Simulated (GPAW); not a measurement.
# Core-hole calculation of the K K edge in KBiO3 (Pm-3m)

What does one-electron theory with a core hole give for the K K edge of KBiO3 (Pm-3m)?

Program: GPAW 26.7.0. Level of theory: X-ray absorption from dipole matrix elements to empty bands, plane-wave PAW LDA, without spin-orbit coupling. Results are calculated unless marked as measured.

### 1. The starting structure

It takes space group Pm-3m (No. 221, cubic). The conventional cell has a = 4.284 Å, b = 4.284 Å, c = 4.284 Å, α = 90.00°, β = 90.00°, γ = 90.00°. Nearest to Bi lie 6 O at 2.14 Å. K has 12 O at 3.03 Å nearest. Nearest to O lie 2 Bi at 2.14 Å and 4 K at 3.03 Å. Farther neighbours and most contacts between anions are not listed.

Structure file:

```xyz
5
Lattice="4.2842 0.0000 0.0000 0.0000 4.2842 0.0000 0.0000 0.0000 4.2842" Properties=species:S:1:pos:R:3 pbc="T T T"
Bi    2.1421    2.1421    2.1421
K     0.0000    0.0000    0.0000
O     0.0000    2.1421    2.1421
O     2.1421    0.0000    2.1421
O     2.1421    2.1421    0.0000
```

### 2. Ground state of the crystal

The ground state comes first: it tells whether the system has a gap, which decides how the excited electron is treated.

The input, scf.py:

```python
import numpy as np
from ase import Atoms
from ase.parallel import parprint, paropen
from gpaw import GPAW, PW, FermiDirac, Mixer, MixerDif, setup_paths
from gpaw.test import gen
setup_paths.insert(0, '.')
gen('K', name='nch1s', xcname='LDA', corehole=(1, 0, 0), write_xml=True)
from gpaw.mpi import world
world.barrier()

atoms = Atoms('BiKO3',
    cell=[[4.284204, 0, 0],
     [0, 4.284204, 0],
     [0, 0, 4.284204]],
    scaled_positions=[[0.5, 0.5, 0.5],
     [0, 0, 0],
     [0, 0.5, 0.5],
     [0.5, 0, 0.5],
     [0.5, 0.5, 0]],
    pbc=True)
atoms.calc = calc = GPAW(legacy_gpaw=True, mode=PW(500, force_complex_dtype=True), xc='LDA', setups={1: 'nch1s'},
    kpts={'size': (6, 6, 6), 'gamma': True}, occupations=FermiDirac(0.05),
    charge=0, mixer=Mixer(0.1, 5, 50), maxiter=150,
    convergence={'density': 0.0001, 'eigenstates': 1e-6}, txt='scf.txt')
energy = atoms.get_potential_energy() + calc.get_reference_energy()
ef = calc.get_fermi_level()
out = dict(energy=energy, fermi=ef, forces=atoms.get_forces().tolist())
parprint(f'all-electron energy {energy:.4f} eV, Fermi level {ef:.4f} eV')
ev = np.array([[calc.get_eigenvalues(k, s) for k in range(len(calc.get_ibz_k_points()))] for s in range(calc.get_number_of_spins())])
out['homo'], out['lumo'], out['counts'] = ev[ev < ef].max(), ev[ev > ef].min(), sorted(set((ev < ef).sum((0, 2)).tolist()))
out['filled'] = (ev[:, 0] < ef).sum(1).tolist()
import json
with paropen('out.json', 'w') as f:
    json.dump(out, f)
```

On the command line:

```
> OMP_NUM_THREADS=1 mpirun -n 2 gpaw python scf.py
```

Numbers of over 12 decimals in the logs are rounded to 6 here.

Log:

```text
Input parameters:
  convergence: {density: 0.0001,
                eigenstates: 1e-06}
  kpts: {gamma: True,
         size: (6, 6, 6)}
  maxiter: 150
  mixer: {backend: pulay,
          beta: 0.1,
          method: separate,
          nmaxold: 5,
          weight: 50}
  mode: {ecut: 500.0,
         force_complex_dtype: True,
         name: pw}
  occupations: {fixmagmom: False,
                name: fermi-dirac,
                width: 0.05}
  setups: {1: nch1s}

Initialize ...

[... PAW data sets ...]

Reference energy: -606962.741865  # eV

Spin-paired calculation

[... convergence settings ...]
Symmetries present (total): 48
  [... symmetry matrices ...]

216 k-points: 6 x 6 x 6 Monkhorst-Pack grid + [1/12,1/12,1/12]
20 k-points in the irreducible part of the Brillouin zone
       k-points in crystal coordinates                weights
   0:     0.00000000    0.00000000    0.00000000          1/216
   1:     0.16666667    0.00000000    0.00000000          6/216
   2:     0.16666667    0.16666667    0.00000000         12/216
   3:     0.16666667    0.16666667    0.16666667          8/216
   4:     0.33333333    0.00000000    0.00000000          6/216
   5:     0.33333333    0.16666667    0.00000000         24/216
   6:     0.33333333    0.16666667    0.16666667         24/216
   7:     0.33333333    0.33333333    0.00000000         12/216
   8:     0.33333333    0.33333333    0.16666667         24/216
   9:     0.33333333    0.33333333    0.33333333          8/216
          ...
  19:     0.50000000    0.50000000    0.50000000          1/216

Wave functions: Plane wave expansion
  Cutoff energy: 500.000 eV
  Number of coefficients (min, max): 1980, 2016
  Pulay-stress correction: 0.000000 eV/Ang^3 (de/decut=0.000000)
  Using FFTW library
  Wavefunction extrapolation:
    Improved wavefunction reuse through dual PAW basis

Occupation numbers: Fermi-Dirac:
  width: 0.0500  # eV

Eigensolver
   Davidson(niter=2)

Densities:
  Coarse grid: 24*24*24 grid
  Fine grid: 48*48*48 grid
  Total Charge: 0.000000

Density mixing:
  Method: separate
  Backend: pulay
  Linear mixing parameter: 0.1
  old densities: 5
  Width of damping distribution: 1.1
  Damping of long wavelength oscillations: 50

[... Hamiltonian set-up ...]
Number of atoms: 5
Number of atomic orbitals: 26
Number of bands in calculation: 26
Number of valence electrons: 42
Bands to converge: occupied

... initialized

Initializing position-dependent things.

Density initialized from atomic densities
Creating initial wave functions:
  26 bands from LCAO basis set

Positions:
   0 Bi     2.142102    2.142102    2.142102    ( 0.0000,  0.0000,  0.0000)
   1 K      0.000000    0.000000    0.000000    ( 0.0000,  0.0000,  0.0000)
   2 O      0.000000    2.142102    2.142102    ( 0.0000,  0.0000,  0.0000)
   3 O      2.142102    0.000000    2.142102    ( 0.0000,  0.0000,  0.0000)
   4 O      2.142102    2.142102    0.000000    ( 0.0000,  0.0000,  0.0000)

Unit cell:
           periodic     x           y           z      points  spacing
  1. axis:    yes    4.284204    0.000000    0.000000    24     0.1785
  2. axis:    yes    0.000000    4.284204    0.000000    24     0.1785
  3. axis:    yes    0.000000    0.000000    4.284204    24     0.1785

  Lengths:   4.284204   4.284204   4.284204
  Angles:   90.000000  90.000000  90.000000

Effective grid spacing dv^(1/3) = 0.1785

iter:   1   -32.408990
iter:   2   -30.704045   -1.02  -0.97
iter:   3   -29.188373   -0.85  -1.09
iter:   4   -29.160046   -1.64  -1.46
iter:   5   -29.089102   -2.16  -1.83
iter:   6   -29.083207   -3.74  -2.33
iter:   7   -29.080414c  -3.29  -2.46
iter:   8   -29.080309c  -3.97  -2.82
iter:   9   -29.079833c  -4.41  -2.89
iter:  10   -29.079801c  -5.22  -3.33
iter:  11   -29.079801c  -6.55c -3.77
iter:  12   -29.079796c  -6.89c -3.76
iter:  13   -29.079790c  -6.05c -3.80
iter:  14   -29.079790c  -7.14c -4.09c

Converged after 14 iterations.

Dipole moment: (0.000000, 0.000000, 0.000000) |e|*Ang

Energy contributions relative to reference atoms: (reference = -606962.741865)

Kinetic:        +23.865920
Potential:      -18.586616
External:        +0.000000
XC:             -31.656219
Entropy (-ST):   -0.018492
Local:           -2.693628
SIC:             +0.000000
--------------------------
Free energy:    -29.089036
Extrapolated:   -29.079790

Showing only first 2 kpts
 Kpt  Band  Eigenvalues  Occupancy
  0    19      2.49145    2.00000
  0    20      2.49145    2.00000
  0    21      2.49145    2.00000
  0    22      9.43842    0.00000

  1    19      2.46265    2.00000
  1    20      2.46265    2.00000
  1    21      2.57440    1.99999
  1    22      9.82516    0.00000

Fermi level: 3.21235

No gap
No difference between direct/indirect transitions

Forces in eV/Ang:
  0 Bi   -0.00000   -0.00000   -0.00000
  1 K     0.00000    0.00000    0.00000
  2 O     0.00000    0.00000    0.00000
  3 O     0.00000    0.00000    0.00000
  4 O     0.00000    0.00000    0.00000
Scalar-relativistic atomic LDA calculation for K (Potassium, Z=19)
Core hole in 1s state (1s occupation: 2.0)
600 radial gridpoints.
|------------------------------------------------|
|------------------------------------------------|
[... the atom generator's iteration count ...]

Energy contributions:
-------------------------
Kinetic:     +603.629459
XC:           -31.781403
Potential:  -1172.356607
-------------------------
Total:       -600.508551

state      eigenvalue         ekin         rmax
-----------------------------------------------
1s^2.0 :  -129.023652   173.465960        0.053
2s^2.0 :   -12.943555    28.374506        0.319
2p^6.0 :   -10.290743    27.445434        0.263
3s^2.0 :    -1.292727     5.171372        1.076
3p^6.0 :    -0.692304     4.089400        1.153
4s^1.0 :    -0.089213     0.396780        4.027
-----------------------------------------------
(units: Bohr and Hartree)

Generating PAW setup
Kinetic energy of the core from tauc = 570.654399
Cutoffs:
rc(s)=2.120
rc(p)=2.090
rc(d)=1.770
rc(vbar)=2.070
rc(comp)=2.090
rc(nct)=2.120

Kinetic energy of the core states: 568.353535
Charge: 0.0
Core electrons: 10.0
Valence electrons: 9.0
Pseudo-core charge: 0.000523
Shape function alpha=2.289
Pseudo-electron charge 7.262086
state    eigenvalue         norm
--------------------------------
3s(2) :    -1.292727     0.968078
4s(1) :    -0.089213     0.996153
3p(6) :    -0.692304     0.721542
*p    :     0.307696
*d    :     0.000000
--------------------------------

Diagonalizing with gridspacing h=0.050

state   all-electron     PAW
-------------------------------
3s:      -1.292727    -1.293301
3p:      -0.692304    -0.693571
*d:                    0.006385
*f:                    0.053587
-------------------------------
all-electron energy -606991.8217 eV, Fermi level 3.2124 eV
```

It took 11 s on 2 MPI ranks of Arm Neoverse V2, shared host; peak memory 0.2 GiB; 21 s of CPU time.

The mesh shows no gap, so the system is treated as a metal and the core electron is put at the Fermi level (neutral cell).

### 3. Spectrum without a core hole, K atom 2

This cheap baseline ignores the attraction of the hole: it shows the absorber's empty states as they are in the ground state. The data set with a hole of occupation 0 only carries the core orbital.

The absorber has 12 O at 3.03 Å (cuboctahedral, site symmetry m-3m).

The input, xas.py:

```python
import numpy as np
from ase import Atoms
from ase.parallel import parprint, paropen
from gpaw import GPAW, PW, FermiDirac, Mixer, MixerDif, setup_paths
from gpaw.test import gen
setup_paths.insert(0, '.')
gen('K', name='nch1s', xcname='LDA', corehole=(1, 0, 0), write_xml=True)
from gpaw.mpi import world
world.barrier()

atoms = Atoms('BiKO3',
    cell=[[4.284204, 0, 0],
     [0, 4.284204, 0],
     [0, 0, 4.284204]],
    scaled_positions=[[0.5, 0.5, 0.5],
     [0, 0, 0],
     [0, 0.5, 0.5],
     [0.5, 0, 0.5],
     [0.5, 0.5, 0]],
    pbc=True)
atoms.calc = calc = GPAW(legacy_gpaw=True, mode=PW(500, force_complex_dtype=True), xc='LDA', setups={1: 'nch1s'},
    kpts={'size': (8, 8, 8), 'gamma': True}, occupations=FermiDirac(0.1),
    charge=0, mixer=Mixer(0.1, 5, 50), maxiter=150,
    convergence={'density': 0.0001, 'eigenstates': 1e-6}, txt='scf.txt')
energy = atoms.get_potential_energy() + calc.get_reference_energy()
ef = calc.get_fermi_level()
out = dict(energy=energy, fermi=ef, forces=atoms.get_forces().tolist())
parprint(f'all-electron energy {energy:.4f} eV, Fermi level {ef:.4f} eV')
ev = np.array([[calc.get_eigenvalues(k, s) for k in range(len(calc.get_ibz_k_points()))] for s in range(calc.get_number_of_spins())])
out['homo'], out['lumo'], out['counts'] = ev[ev < ef].max(), ev[ev > ef].min(), sorted(set((ev < ef).sum((0, 2)).tolist()))
out['filled'] = (ev[:, 0] < ef).sum(1).tolist()

from ase.units import Ha
from gpaw.xas import dipole_matrix_elements
nb = int(calc.get_number_of_electrons() / 2) + 50
top, nb = nb, nb + 8 + nb // 12
nscf = calc.fixed_density(kpts={'size': (7, 7, 7), 'gamma': True}, nbands=nb,
    convergence={'bands': top, 'eigenstates': 1e-5}, maxiter=60, txt='nscf.txt')
cell = atoms.cell.array
ops = [cell.T @ U.T @ np.linalg.inv(cell.T) for U in nscf.wfs.kd.symmetry.op_scc]
E = np.arange(-25, 34, 0.1)
fwhm = np.interp(E, [4, 25], [0.9, 3.5])
Y, X, zero, highest = 0, 0, 1e9, 1e9
for spin in range(nscf.get_number_of_spins()):
    wfs = nscf.wfs
    A = dipole_matrix_elements(wfs.setups[1])
    eps = np.zeros((wfs.kd.nibzkpts, nb))
    d = np.zeros((3, A.shape[1], wfs.kd.nibzkpts, nb), complex)
    for kpt in wfs.kpt_u:
        if kpt.s == spin and 1 in kpt.P_ani:
            eps[kpt.k] = kpt.eps_n * Ha
            d[:, :, kpt.k] = (kpt.weight * wfs.nspins / 2) ** 0.5 * np.inner(A, kpt.P_ani[1])
    world.sum(eps)
    world.sum(d)
    T = np.einsum('amkn,bmkn->abkn', d, d.conj()).real
    T = sum(np.einsum('ai,ijkn,bj->abkn', R, T, R) for R in ops) / len(ops)
    empty = eps > ef
    zero, highest = min(zero, eps[empty].min()), min(highest, eps[:, top - 1].min())
    lines = [(eps, T, empty)] if spin == 0 else lines + [(eps, T, empty)]
for eps, T, empty in lines:
    f = np.einsum('aakn->akn', T).reshape(3, -1)
    x = eps.ravel() - zero
    w = np.interp(x, E, fwhm) / 2.35482
    g = np.exp(-0.5 * ((E[:, None] - x) / w) ** 2) / (w * (2 * np.pi) ** 0.5)
    Y = Y + (f * empty.ravel()) @ g.T
    X = X + (f * ~empty.ravel()) @ g.T
out.update(E=E.round(2).tolist(), xas=Y.tolist(), xes=X.tolist(), zero=zero, valid=highest - zero, nk=len(eps), nb=nb)
for i in range(0, len(E), 10):
    parprint(f'{E[i]:7.2f}', *(f'{v:10.3e}' for v in Y[:, i]))
import json
with paropen('out.json', 'w') as f:
    json.dump(out, f)
```

On the command line:

```
> OMP_NUM_THREADS=1 mpirun -n 2 gpaw python xas.py
```

Log:

```text
Input parameters:
  convergence: {density: 0.0001,
                eigenstates: 1e-06}
  kpts: {gamma: True,
         size: (8, 8, 8)}
  maxiter: 150
  mixer: {backend: pulay,
          beta: 0.1,
          method: separate,
          nmaxold: 5,
          weight: 50}
  mode: {ecut: 500.0,
         force_complex_dtype: True,
         name: pw}
  occupations: {fixmagmom: False,
                name: fermi-dirac,
[...]
*p    :     0.307696
*d    :     0.000000
--------------------------------

Diagonalizing with gridspacing h=0.050

state   all-electron     PAW
-------------------------------
3s:      -1.292727    -1.293301
3p:      -0.692304    -0.693571
*d:                    0.006385
*f:                    0.053587
-------------------------------
all-electron energy -606991.7982 eV, Fermi level 3.2737 eV
[...]
32.00  1.193e-06  1.193e-06  1.193e-06
  33.00  1.213e-06  1.213e-06  1.213e-06
[key lines of the parts left out:]
Converged after 14 iterations.
Dipole moment: (0.000000, 0.000000, 0.000000) |e|*Ang
Free energy:    -29.093134
Fermi level: 3.27366
```

Wall time 37 s (2 MPI ranks); peak memory 0.27 GiB.

The K K spectrum, K atom 2, no core hole (energy from the lowest empty level; intensity scaled to a mean of 1 over the first 20 eV):

```csv
E (eV),intensity
-2.0,0.00
-1.5,0.00
-1.0,0.00
-0.5,0.00
0.0,0.00
0.5,0.00
1.0,0.00
1.5,0.00
2.0,0.00
2.5,0.00
3.0,0.00
3.5,0.00
4.0,0.00
4.5,0.00
5.0,0.01
5.5,0.04
6.0,0.12
6.5,0.24
7.0,0.36
7.5,0.49
8.0,0.63
8.5,0.74
9.0,0.80
9.5,0.85
10.0,0.95
10.5,1.26
11.0,1.85
11.5,2.66
12.0,3.47
12.5,4.07
13.0,4.20
13.5,3.69
14.0,2.71
14.5,1.70
15.0,1.03
15.5,0.73
16.0,0.69
16.5,0.77
17.0,0.87
17.5,0.93
18.0,0.95
18.5,0.93
19.0,0.89
19.5,0.85
20.0,0.82
20.5,0.79
21.0,0.76
21.5,0.74
22.0,0.74
22.5,0.79
23.0,0.89
23.5,1.03
24.0,1.20
24.5,1.35
25.0,1.45
25.5,1.50
26.0,1.48
26.5,1.44
27.0,1.40
27.5,1.38
28.0,1.38
28.5,1.41
29.0,1.44
29.5,1.47
30.0,1.48
30.5,1.47
31.0,1.45
31.5,1.43
32.0,1.42
```

Main maxima below 30 eV (height): 12.9 eV (4.22), 17.9 eV (0.95) and 25.6 eV (1.50). A K edge sees empty p states on the absorber.

The same matrix elements for filled bands give the K K emission of K atom 2 (ground-state approximation; energy from the lowest empty level, largest value 1):

```csv
E (eV),emission
-24.00,0.00
-23.25,0.00
-22.50,0.00
-21.75,0.00
-21.00,0.00
-20.25,0.00
-19.50,0.00
-18.75,0.00
-18.00,0.00
-17.25,0.00
-16.50,0.00
-15.75,0.00
-15.00,0.00
-14.25,0.00
-13.50,0.00
-12.75,0.00
-12.00,0.01
-11.25,0.46
-10.50,0.78
-9.75,0.03
-9.00,0.00
-8.25,0.00
-7.50,0.00
-6.75,0.00
-6.00,0.00
-5.25,0.00
-4.50,0.00
-3.75,0.00
-3.00,0.00
-2.25,0.01
-1.50,0.01
-0.75,0.01
0.00,0.00
0.75,0.00
1.50,0.00
2.25,0.00
3.00,0.00
```

Emission maxima: -10.8 eV (1.00).

### 4. Supercell without a hole, the energy reference

The photon energy needs a difference of total energies, so the cell and mesh of the coming hole run are first run without a hole.

scf.py, as its differences from that of step 2:

```diff
@@ -10,14 +10,19 @@
 
-atoms = Atoms('BiKO3',
-    cell=[[4.284204, 0, 0],
-     [0, 4.284204, 0],
-     [0, 0, 4.284204]],
-    scaled_positions=[[0.5, 0.5, 0.5],
+atoms = Atoms('Bi2K2O6',
+    cell=[[4.284204, 0, 4.284204],
+     [0, 4.284204, 4.284204],
+     [-4.284204, 0, 4.284204]],
+    scaled_positions=[[0.25, 0.5, 0.75],
+     [0.75, 0.5, 0.25],
      [0, 0, 0],
+     [0.5, 0, 0.5],
+     [0, 0.5, 0],
+     [0.5, 0.5, 0.5],
+     [0.5, 0, 0],
+     [0, 0, 0.5],
      [0, 0.5, 0.5],
-     [0.5, 0, 0.5],
      [0.5, 0.5, 0]],
     pbc=True)
-atoms.calc = calc = GPAW(legacy_gpaw=True, mode=PW(500, force_complex_dtype=True), xc='LDA', setups={1: 'nch1s'},
-    kpts={'size': (6, 6, 6), 'gamma': True}, occupations=FermiDirac(0.05),
+atoms.calc = calc = GPAW(legacy_gpaw=True, mode=PW(500, force_complex_dtype=True), xc='LDA', setups={2: 'nch1s'},
+    kpts={'size': (5, 5, 5), 'gamma': True}, occupations=FermiDirac(0.1),
     charge=0, mixer=Mixer(0.1, 5, 50), maxiter=150,
```

On the command line:

```
> OMP_NUM_THREADS=1 mpirun -n 2 gpaw python scf.py
```

Log:

```text
Input parameters:
  convergence: {density: 0.0001,
                eigenstates: 1e-06}
  kpts: {gamma: True,
         size: (5, 5, 5)}
  maxiter: 150
  mixer: {backend: pulay,
          beta: 0.1,
          method: separate,
          nmaxold: 5,
          weight: 50}
  mode: {ecut: 500.0,
         force_complex_dtype: True,
         name: pw}
  occupations: {fixmagmom: False,
                name: fermi-dirac,
[...]
3s(2) :    -1.292727     0.968078
4s(1) :    -0.089213     0.996153
3p(6) :    -0.692304     0.721542
*p    :     0.307696
*d    :     0.000000
--------------------------------

Diagonalizing with gridspacing h=0.050

state   all-electron     PAW
-------------------------------
3s:      -1.292727    -1.293301
3p:      -0.692304    -0.693571
*d:                    0.006385
*f:                    0.053587
-------------------------------
all-electron energy -1213983.6017 eV, Fermi level 3.2882 eV
[key lines of the parts left out:]
Converged after 15 iterations.
Dipole moment: (0.000000, 0.000000, 0.000000) |e|*Ang
Free energy:    -58.186825
Fermi level: 3.28821
```

Wall time 22 s (2 MPI ranks); peak memory 0.27 GiB.

Reference energy: -1213983.602 eV with the cores included.

(Part 1 of 3 ends here.)

[Banner, clock and machine lines of the logs are left out without a mark of their own.]

[Logs are printed without paths, hosts, clocks, repeated set-up lines and the standing remarks that a program may print on its own settings, such as how far it seeks lower states.]

[Hosts, paths, dates, database ids (printed as entryN), source tags and the programs' standing remarks are cut or masked in the printed files.]

[Lists of maxima count a maximum above −3 eV only where it reaches 4 % of the highest in the window and stands out from its surroundings by 2 % of it (1.5 % where it reaches 55 %); shoulders and weaker maxima are passed over, and of the rest the first, up to two pre-edge ones and the few strongest are named.]
